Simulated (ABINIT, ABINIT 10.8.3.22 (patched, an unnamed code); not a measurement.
# Converging GW for KF (Pm-3m) in ABINIT

What does each rung of G0W0 on KF (Pm-3m) cost, and what does it buy?

Program: ABINIT 10.8.3.22 (patched build). Level of theory: LDA and many-body steps on it, plane waves. Results are calculated unless marked as measured.

### Step 1. The structure

The structure is cubic, space group Pm-3m (No. 221). The conventional cell has a = 3.259 Å, b = 3.259 Å, c = 3.259 Å, α = 90.00°, β = 90.00°, γ = 90.00°. Nearest to K lie 8 F at 2.82 Å. F has 8 K at 2.82 Å nearest. Farther neighbours and most contacts between anions are not listed.

The cell and positions are those that the Materials Project relaxed with its own functionals (PBE, PBE+U or r2SCAN), kept fixed. This is not the form that KF usually takes at ambient conditions.

### Step 2. Empty states on the mesh, 4×4×4 mesh, 94 bands

This step: ABINIT 10.8.3.22 (patched build); DFT, LDA, plane waves, norm-conserving pseudopotentials.

The sums over transitions need many empty states on a uniform mesh; this step solves for them.

File run.abi:

```
acell 3*1.0 Angstrom
rprim 
  3.258955000000 0.000000000000 0.000000000000
  0.000000000000 3.258955000000 0.000000000000
  0.000000000000 0.000000000000 3.258955000000
ntypat 2
znucl 19 9
natom 2
typat 1 2
xred 
  0.000000000000 0.000000000000 0.000000000000
  0.500000000000 0.500000000000 0.500000000000
pp_dirpath "pseudos"
pseudos "K.upf, F.upf"
ecut 36
ngkpt 4 4 4
nshiftk 1
shiftk 0 0 0
kptopt 1
chksymbreak 0
iscf -2
irdden 1
istwfk *1
nband 94
nbdbuf 8
tolwfr 1e-09
nstep 60
prtvol 0
indata_prefix "in"
outdata_prefix "out"
tmpdata_prefix "tmp"
```

Launch:

```sh
> abinit run.abi > log
```

Numbers of over 12 decimals in the logs are rounded to 6 here.

The program printed:

```text
.Version 10.8.3.22 of ABINIT. v10.8.2 released Aug 2026.

 Symmetries : space group Pm -3 m (#221); Bravais cP (primitive cubic)
[... echo of the input left out ...]
== DATASET  1 ==================================================================
-   mpi_nproc: 1, omp_nthreads: -1 (-1 if OMP is not activated)

--- !DatasetInfo
iteration_state: {dtset: 1, }
dimensions: {natom: 2, nkpt: 10, mband: 94, nsppol: 1, nspinor: 1, nspden: 1, mpw: 2469, }
cutoff_energies: {ecut:  36.0, pawecutdg:  -1.0, }
[...]
2.94111    2.99681    2.99681    2.99681    3.00019    3.00019    3.00019    3.03361
   3.03361    3.30868    3.30868    3.31817    3.31817    3.31817    3.37870    3.37870
   3.37870    3.79132    3.79133    3.79487    3.80459    3.80459
 prteigrs : prtvol=0 or 1, do not print more k-points.

== END DATASET(S) ==============================================================
================================================================================

 -outvars: echo values of variables after computation  --------
            nband          94
             nkpt          10
          spgroup         221
 [... the other variables as echoed above ...]

 Calculation completed.
```

The job ended after 35 s (1 MPI rank of Arm Neoverse V2, shared host; peak memory 0.09 GiB).

Numbers from this step:

```
gap                                                           : 5.937 eV
k of the valence top                                          : 0.5, 0.5, 0
k of the conduction bottom                                    : 0, 0, 0
least direct gap                                              : 5.988 eV
k points computed                                             : 10
lowest point of the top converged band, above the valence top : 89.5241 eV
```

On this mesh the gap is 5.937 eV.

The density comes from a self-consistent run that is not shown.

### Step 3. Screening, 4×4×4 mesh, 17 bands, screening to 62.6 eV

The RPA dielectric matrix is built and inverted for each q.

This step: RPA screening on LDA, plane waves, norm-conserving pseudopotentials.

Edit run.abi of step 2 so:

```diff
@@ -20,10 +20,11 @@
 chksymbreak 0
-iscf -2
-irdden 1
 istwfk *1
-nband 94
-nbdbuf 8
-tolwfr 1e-09
-nstep 60
-prtvol 0
+occopt 1
+irdwfk 1
+optdriver 3
+nband 17
+ecuteps 2.3
+inclvkb 2
+awtr 1
+symchi 1
 indata_prefix "in"
```

Launch:

```sh
> abinit run.abi > log
```

The program printed:

```text
.Version 10.8.3.22 of ABINIT. v10.8.2 released Aug 2026.

 Symmetries : space group Pm -3 m (#221); Bravais cP (primitive cubic)
[... echo of the input left out ...]
== DATASET  1 ==================================================================
-   mpi_nproc: 1, omp_nthreads: -1 (-1 if OMP is not activated)

--- !DatasetInfo
iteration_state: {dtset: 1, }
dimensions: {natom: 2, nkpt: 10, mband: 17, nsppol: 1, nspinor: 1, nspden: 1, mpw: 2469, }
cutoff_energies: {ecut:  36.0, pawecutdg:  -1.0, }
electrons: {nelect:   1.60000000E+01, charge:   0.00000000E+00, occopt:   1.00000000E+00, tsmear:   1.00000000E-02, }

 SCREENING: Calculation of the susceptibility and dielectric matrices

 Based on a program developped by R.W. Godby, V. Olevano, G. Onida, and L. Reining.
 Incorporated in ABINIT by V. Olevano, G.-M. Rignanese, and M. Torrent.
.Using double precision arithmetic ; gwpc =  8

[... cell and pseudopotentials left out ...]
--------------------------------------------------------------------------------

 ==== K-mesh for the wavefunctions ====
 Number of points in the irreducible wedge :    10
[... list of points left out ...]
 Together with 48 symmetry operations and time-reversal symmetry
 yields    64 points in the full Brillouin Zone.

 ==== Q-mesh for the screening function ====
 Number of points in the irreducible wedge :    10
[... list of points left out ...]
 Together with 48 symmetry operations and time-reversal symmetry
 yields    64 points in the full Brillouin Zone.

 setmesh: FFT mesh size selected  =    24x   24x   24
          total number of points  =        13824

 vcoul_init : cutoff-mode = AUXILIARY_FUNCTION
 q-points for optical limit:   1
     1)      0.000010    0.000020    0.000030

- screening: taking advantage of time-reversal symmetry
- Maximum band index for partially occupied states nbvw = 8
- Remaining bands to be divided among processors   nbcw = 9
- Number of bands treated by each node ~9

 Number of electrons calculated from density =   16.0000; Expected =   16.0000
 average of density, n =  0.068500
 r_s =    1.5161
 omega_plasma =   25.2464 [eV]

 calculating chi0 at frequencies [eV] :
  1    0.000000E+00    0.000000E+00
  2    0.000000E+00    2.524642E+01

--------------------------------------------------------------------------------
  q-point number  1        q = ( 0.000000, 0.000000, 0.000000) [r.l.u.]
--------------------------------------------------------------------------------
[... chi0 elements left out ...]
 For q-point:  0.000010 0.000020 0.000030
  dielectric constant =   2.0387
  dielectric constant without local fields =   2.1983

  Average fulfillment of the sum rule on Im[epsilon] for q-point    1 :     19.86  [%]
[... wings left out ...]
  q-point number  2        q = ( 0.250000, 0.000000, 0.000000) [r.l.u.]
--------------------------------------------------------------------------------
[... chi0 elements left out ...]
  Average fulfillment of the sum rule on Im[epsilon] for q-point    2 :     41.13  [%]

 [... 8 further q-points ...]
```

Wall time 4.5 s (1 MPI rank); peak memory 0.13 GiB.

This step gave:

- ε∞ with local fields, on this mesh, along the program's q direction: 2.039
- the same without local fields: 2.198
- plasma frequency: 25.25 eV
- plane waves in the screening matrix: 33

Local fields lower ε∞ by 7 %. On a Γ-centred mesh this coarse the value itself is usually too large, while a short band sum pulls it down.

### Step 4. 17 bands, 62.6 eV

The self-energy is evaluated for the states that the input lists, and the levels follow from it, in one-shot runs by the linearised quasiparticle equation.

This step: G0W0 on LDA, plane waves, norm-conserving pseudopotentials.

Edit run.abi of step 3 so:

```diff
@@ -23,8 +23,17 @@
 irdwfk 1
-optdriver 3
+optdriver 4
 nband 17
+gwcalctyp 0
+ecutsigx 36
+symsigma 1
+nkptgw 2
+kptgw 
+  0.5000000000 0.5000000000 0.0000000000
+  0.0000000000 0.0000000000 0.0000000000
+bdgw 
+  6 10
+  6 11
 ecuteps 2.3
-inclvkb 2
-awtr 1
-symchi 1
+irdscr 1
+ppmodel 1
 indata_prefix "in"
```

Launch:

```sh
> abinit run.abi > log
```

The program printed:

```text
.Version 10.8.3.22 of ABINIT. v10.8.2 released Aug 2026.

 Symmetries : space group Pm -3 m (#221); Bravais cP (primitive cubic)
[... echo of the input left out ...]
== DATASET  1 ==================================================================
-   mpi_nproc: 1, omp_nthreads: -1 (-1 if OMP is not activated)

--- !DatasetInfo
iteration_state: {dtset: 1, }
dimensions: {natom: 2, nkpt: 10, mband: 17, nsppol: 1, nspinor: 1, nspden: 1, mpw: 2469, }
cutoff_energies: {ecut:  36.0, pawecutdg:  -1.0, }
electrons: {nelect:   1.60000000E+01, charge:   0.00000000E+00, occopt:   1.00000000E+00, tsmear:   1.00000000E-02, }

 SIGMA: Calculation of the GW corrections

 Based on a program developped by R.W. Godby, V. Olevano, G. Onida, and L. Reining.
 Incorporated in ABINIT by V. Olevano, G.-M. Rignanese, and M. Torrent.
.Using double precision arithmetic ; gwpc =  8

[... cell and pseudopotentials left out ...]
--------------------------------------------------------------------------------

 ==== K-mesh for the wavefunctions ====
 Number of points in the irreducible wedge :    10
[... list of points left out ...]
 Together with 48 symmetry operations and time-reversal symmetry
 yields    64 points in the full Brillouin Zone.

 ==== Q-mesh for screening function ====
 Number of points in the irreducible wedge :    10
[... list of points left out ...]
 Together with 48 symmetry operations and time-reversal symmetry
 yields    64 points in the full Brillouin Zone.

 vcoul_init : cutoff-mode = AUXILIARY_FUNCTION
 q-points for optical limit:   1
     1)      0.000010    0.000020    0.000030
 setmesh: FFT mesh size selected  =    36x   36x   36
          total number of points  =        46656

 Number of electrons calculated from density =   16.0000; Expected =   16.0000
 average of density, n =  0.068500
 r_s =    1.5161
 omega_plasma =   25.2464 [eV]

 === KS Band Gaps ===
  >>>> For spin  1
   Minimum direct gap =   5.9874 [eV], located at k-point      :   0.0000  0.0000  0.0000
   Fundamental gap    =   5.9367 [eV], Top of valence bands at :   0.5000  0.5000  0.0000
                                       Bottom of conduction at :   0.0000  0.0000  0.0000
 SIGMA fundamental parameters:
 PLASMON POLE MODEL  1
 number of plane-waves for SigmaX                 2469
 number of plane-waves for SigmaC and W             33
 number of plane-waves for wavefunctions          2469
 number of bands                                    17
 number of independent spin polarizations            1
 number of spinorial components                      1
 number of k-points in IBZ                          10
 number of q-points in IBZ                          10
 number of symmetry operations                      48
 number of k-points in BZ                           64
 number of q-points in BZ                           64
 number of frequencies for dSigma/dE                 9
 frequency step for dSigma/dE [eV]                0.25
 number of omega for Sigma on real axis              0
 max omega for Sigma on real axis  [eV]           0.00
 zcut for avoiding poles [eV]                     0.10

 EPSILON^-1 parameters (SCR file):
 dimension of the eps^-1 matrix on file             33
 dimension of the eps^-1 matrix used                33
 number of plane-waves for wavefunctions          2469
 number of bands                                    17
 number of q-points in IBZ                          10
 number of frequencies                               2
 number of real frequencies                          1
 number of imag frequencies                          1

 matrix elements of self-energy operator (all in [eV])

 Perturbative Calculation

--- !SelfEnergy_ee
iteration_state: {dtset: 1, }
kpoint     : [   0.500,    0.500,    0.000, ]
spin       : 1
KS_gap     :    8.292
QP_gap     :   14.117
Delta_QP_KS:    5.825
data: !SigmaeeData |
     Band     E0 <VxcDFT>   SigX SigC(E0)      Z dSigC/dE  Sig(E)    E-E0       E
        6   0.146 -20.671 -28.402   4.632   0.810  -0.235 -23.181  -2.510  -2.364
        7   0.146 -20.671 -28.402   4.632   0.810  -0.235 -23.181  -2.510  -2.364
        8   0.768 -21.873 -29.688   4.797   0.808  -0.238 -24.311  -2.438  -1.670
        9   9.060 -11.169  -5.336  -2.065   0.898  -0.113  -7.783   3.387  12.447
       10   9.526 -10.662  -4.631  -2.207   0.897  -0.115  -7.233   3.430  12.956

--- !SelfEnergy_ee
iteration_state: {dtset: 1, }
kpoint     : [   0.000,    0.000,    0.000, ]
spin       : 1
KS_gap     :    5.987
QP_gap     :   10.842
Delta_QP_KS:    4.855
data: !SigmaeeData |
     Band     E0 <VxcDFT>   SigX SigC(E0)      Z dSigC/dE  Sig(E)    E-E0       E
        6   0.717 -21.747 -29.513   4.756   0.809  -0.237 -24.181  -2.434  -1.717
        7   0.717 -21.747 -29.513   4.756   0.809  -0.237 -24.181  -2.434  -1.717
        8   0.717 -21.747 -29.513   4.756   0.809  -0.237 -24.181  -2.434  -1.717
        9   6.705 -10.046  -4.987  -2.363   0.898  -0.114  -7.626   2.420   9.125
       10   8.882 -10.760  -4.750  -2.102   0.898  -0.114  -7.252   3.508  12.390
       11   8.882 -10.760  -4.750  -2.102   0.898  -0.114  -7.252   3.508  12.390

== END DATASET(S) ==============================================================
================================================================================

 -outvars: echo values of variables after computation  --------
           etotal      0.0000000000E+00
            nband          17
             nkpt          10
          spgroup         221
 [... the other variables as echoed above ...]

 Calculation completed.
```

Wall time 2.6 s (1 MPI rank); peak memory 0.15 GiB.

This step gave:

```yaml
g0w0_gap_on_the_points_computed: 10.79 eV
starting_gap_on_the_mesh: 5.937 eV
k_of_the_valence_top: 0.5, 0.5, 0
k_of_the_conduction_bottom: 0, 0, 0
z_at_the_valence_top: 0.808
z_at_the_conduction_bottom: 0.898
least_direct_g0w0_gap_on_the_computed_points: 10.84 eV
```

The gap on the mesh goes from 5.94 eV to 10.79 eV, a correction of +4.86 eV.

### Step 5. Screening, 4×4×4 mesh, 40 bands, screening to 114.3 eV

This step: RPA screening on LDA, plane waves, norm-conserving pseudopotentials.

Edit run.abi of step 4 so:

```diff
@@ -23,17 +23,8 @@
 irdwfk 1
-optdriver 4
-nband 17
-gwcalctyp 0
-ecutsigx 36
-symsigma 1
-nkptgw 2
-kptgw 
-  0.5000000000 0.5000000000 0.0000000000
-  0.0000000000 0.0000000000 0.0000000000
-bdgw 
-  6 10
-  6 11
-ecuteps 2.3
-irdscr 1
-ppmodel 1
+optdriver 3
+nband 40
+ecuteps 4.2
+inclvkb 2
+awtr 1
+symchi 1
 indata_prefix "in"
```

Launch:

```sh
> abinit run.abi > log
```

The program printed:

```text
.Version 10.8.3.22 of ABINIT. v10.8.2 released Aug 2026.

 Symmetries : space group Pm -3 m (#221); Bravais cP (primitive cubic)
[... echo of the input left out ...]
== DATASET  1 ==================================================================
-   mpi_nproc: 1, omp_nthreads: -1 (-1 if OMP is not activated)

--- !DatasetInfo
iteration_state: {dtset: 1, }
dimensions: {natom: 2, nkpt: 10, mband: 40, nsppol: 1, nspinor: 1, nspden: 1, mpw: 2469, }
cutoff_energies: {ecut:  36.0, pawecutdg:  -1.0, }
electrons: {nelect:   1.60000000E+01, charge:   0.00000000E+00, occopt:   1.00000000E+00, tsmear:   1.00000000E-02, }

 SCREENING: Calculation of the susceptibility and dielectric matrices

 Based on a program developped by R.W. Godby, V. Olevano, G. Onida, and L. Reining.
 Incorporated in ABINIT by V. Olevano, G.-M. Rignanese, and M. Torrent.
.Using double precision arithmetic ; gwpc =  8

[... cell and pseudopotentials left out ...]
--------------------------------------------------------------------------------

 ==== K-mesh for the wavefunctions ====
 Number of points in the irreducible wedge :    10
[... list of points left out ...]
 Together with 48 symmetry operations and time-reversal symmetry
 yields    64 points in the full Brillouin Zone.

 ==== Q-mesh for the screening function ====
 Number of points in the irreducible wedge :    10
[... list of points left out ...]
 Together with 48 symmetry operations and time-reversal symmetry
 yields    64 points in the full Brillouin Zone.

 setmesh: FFT mesh size selected  =    24x   24x   24
          total number of points  =        13824

 vcoul_init : cutoff-mode = AUXILIARY_FUNCTION
 q-points for optical limit:   1
     1)      0.000010    0.000020    0.000030

- screening: taking advantage of time-reversal symmetry
- Maximum band index for partially occupied states nbvw = 8
- Remaining bands to be divided among processors   nbcw = 32
- Number of bands treated by each node ~32

 Number of electrons calculated from density =   16.0000; Expected =   16.0000
 average of density, n =  0.068500
 r_s =    1.5161
 omega_plasma =   25.2464 [eV]

 calculating chi0 at frequencies [eV] :
  1    0.000000E+00    0.000000E+00
  2    0.000000E+00    2.524642E+01

--------------------------------------------------------------------------------
  q-point number  1        q = ( 0.000000, 0.000000, 0.000000) [r.l.u.]
--------------------------------------------------------------------------------
[... chi0 elements left out ...]
 For q-point:  0.000010 0.000020 0.000030
  dielectric constant =   2.0999
  dielectric constant without local fields =   2.2995

  Average fulfillment of the sum rule on Im[epsilon] for q-point    1 :     42.84  [%]
[... wings left out ...]
  q-point number  2        q = ( 0.250000, 0.000000, 0.000000) [r.l.u.]
--------------------------------------------------------------------------------
[... chi0 elements left out ...]
  Average fulfillment of the sum rule on Im[epsilon] for q-point    2 :     59.36  [%]

 [... 8 further q-points ...]
```

Wall time 13 s (1 MPI rank); peak memory 0.17 GiB.

This step gave:

```yaml
eps_infinity_with_local_fields_on_this_mesh_along_the_program_s_q_direction: 2.100
the_same_without_local_fields: 2.300
plasma_frequency: 25.25 eV
plane_waves_in_the_screening_matrix: 93
```

(Part 1 of 2 ends here.)

[Paths, hosts, dates, memory and timing lines, banners, echoed tables and standing remarks are left out of the program output.]

[Logs are printed without paths, hosts, clocks, repeated set-up lines and the standing remarks that a program may print on its own settings, such as how far it seeks lower states.]

[Runs of the session that timed out or met a known fault of the program may be left out.]

[Hosts, paths, dates, database ids (printed as entryN), source tags and the programs' standing remarks are cut or masked in the printed files.]

[G0W0 gaps are taken among the corrected bands and points alone; a level outside them can change the order at an edge.]

[Where the unnamed code stands beside ABINIT at settings called matched, ABINIT's density can come from a denser mesh and the files from another edition; pairs whose starting gaps differed by over 0.03 eV were left out, so agreement reads better than it is.]
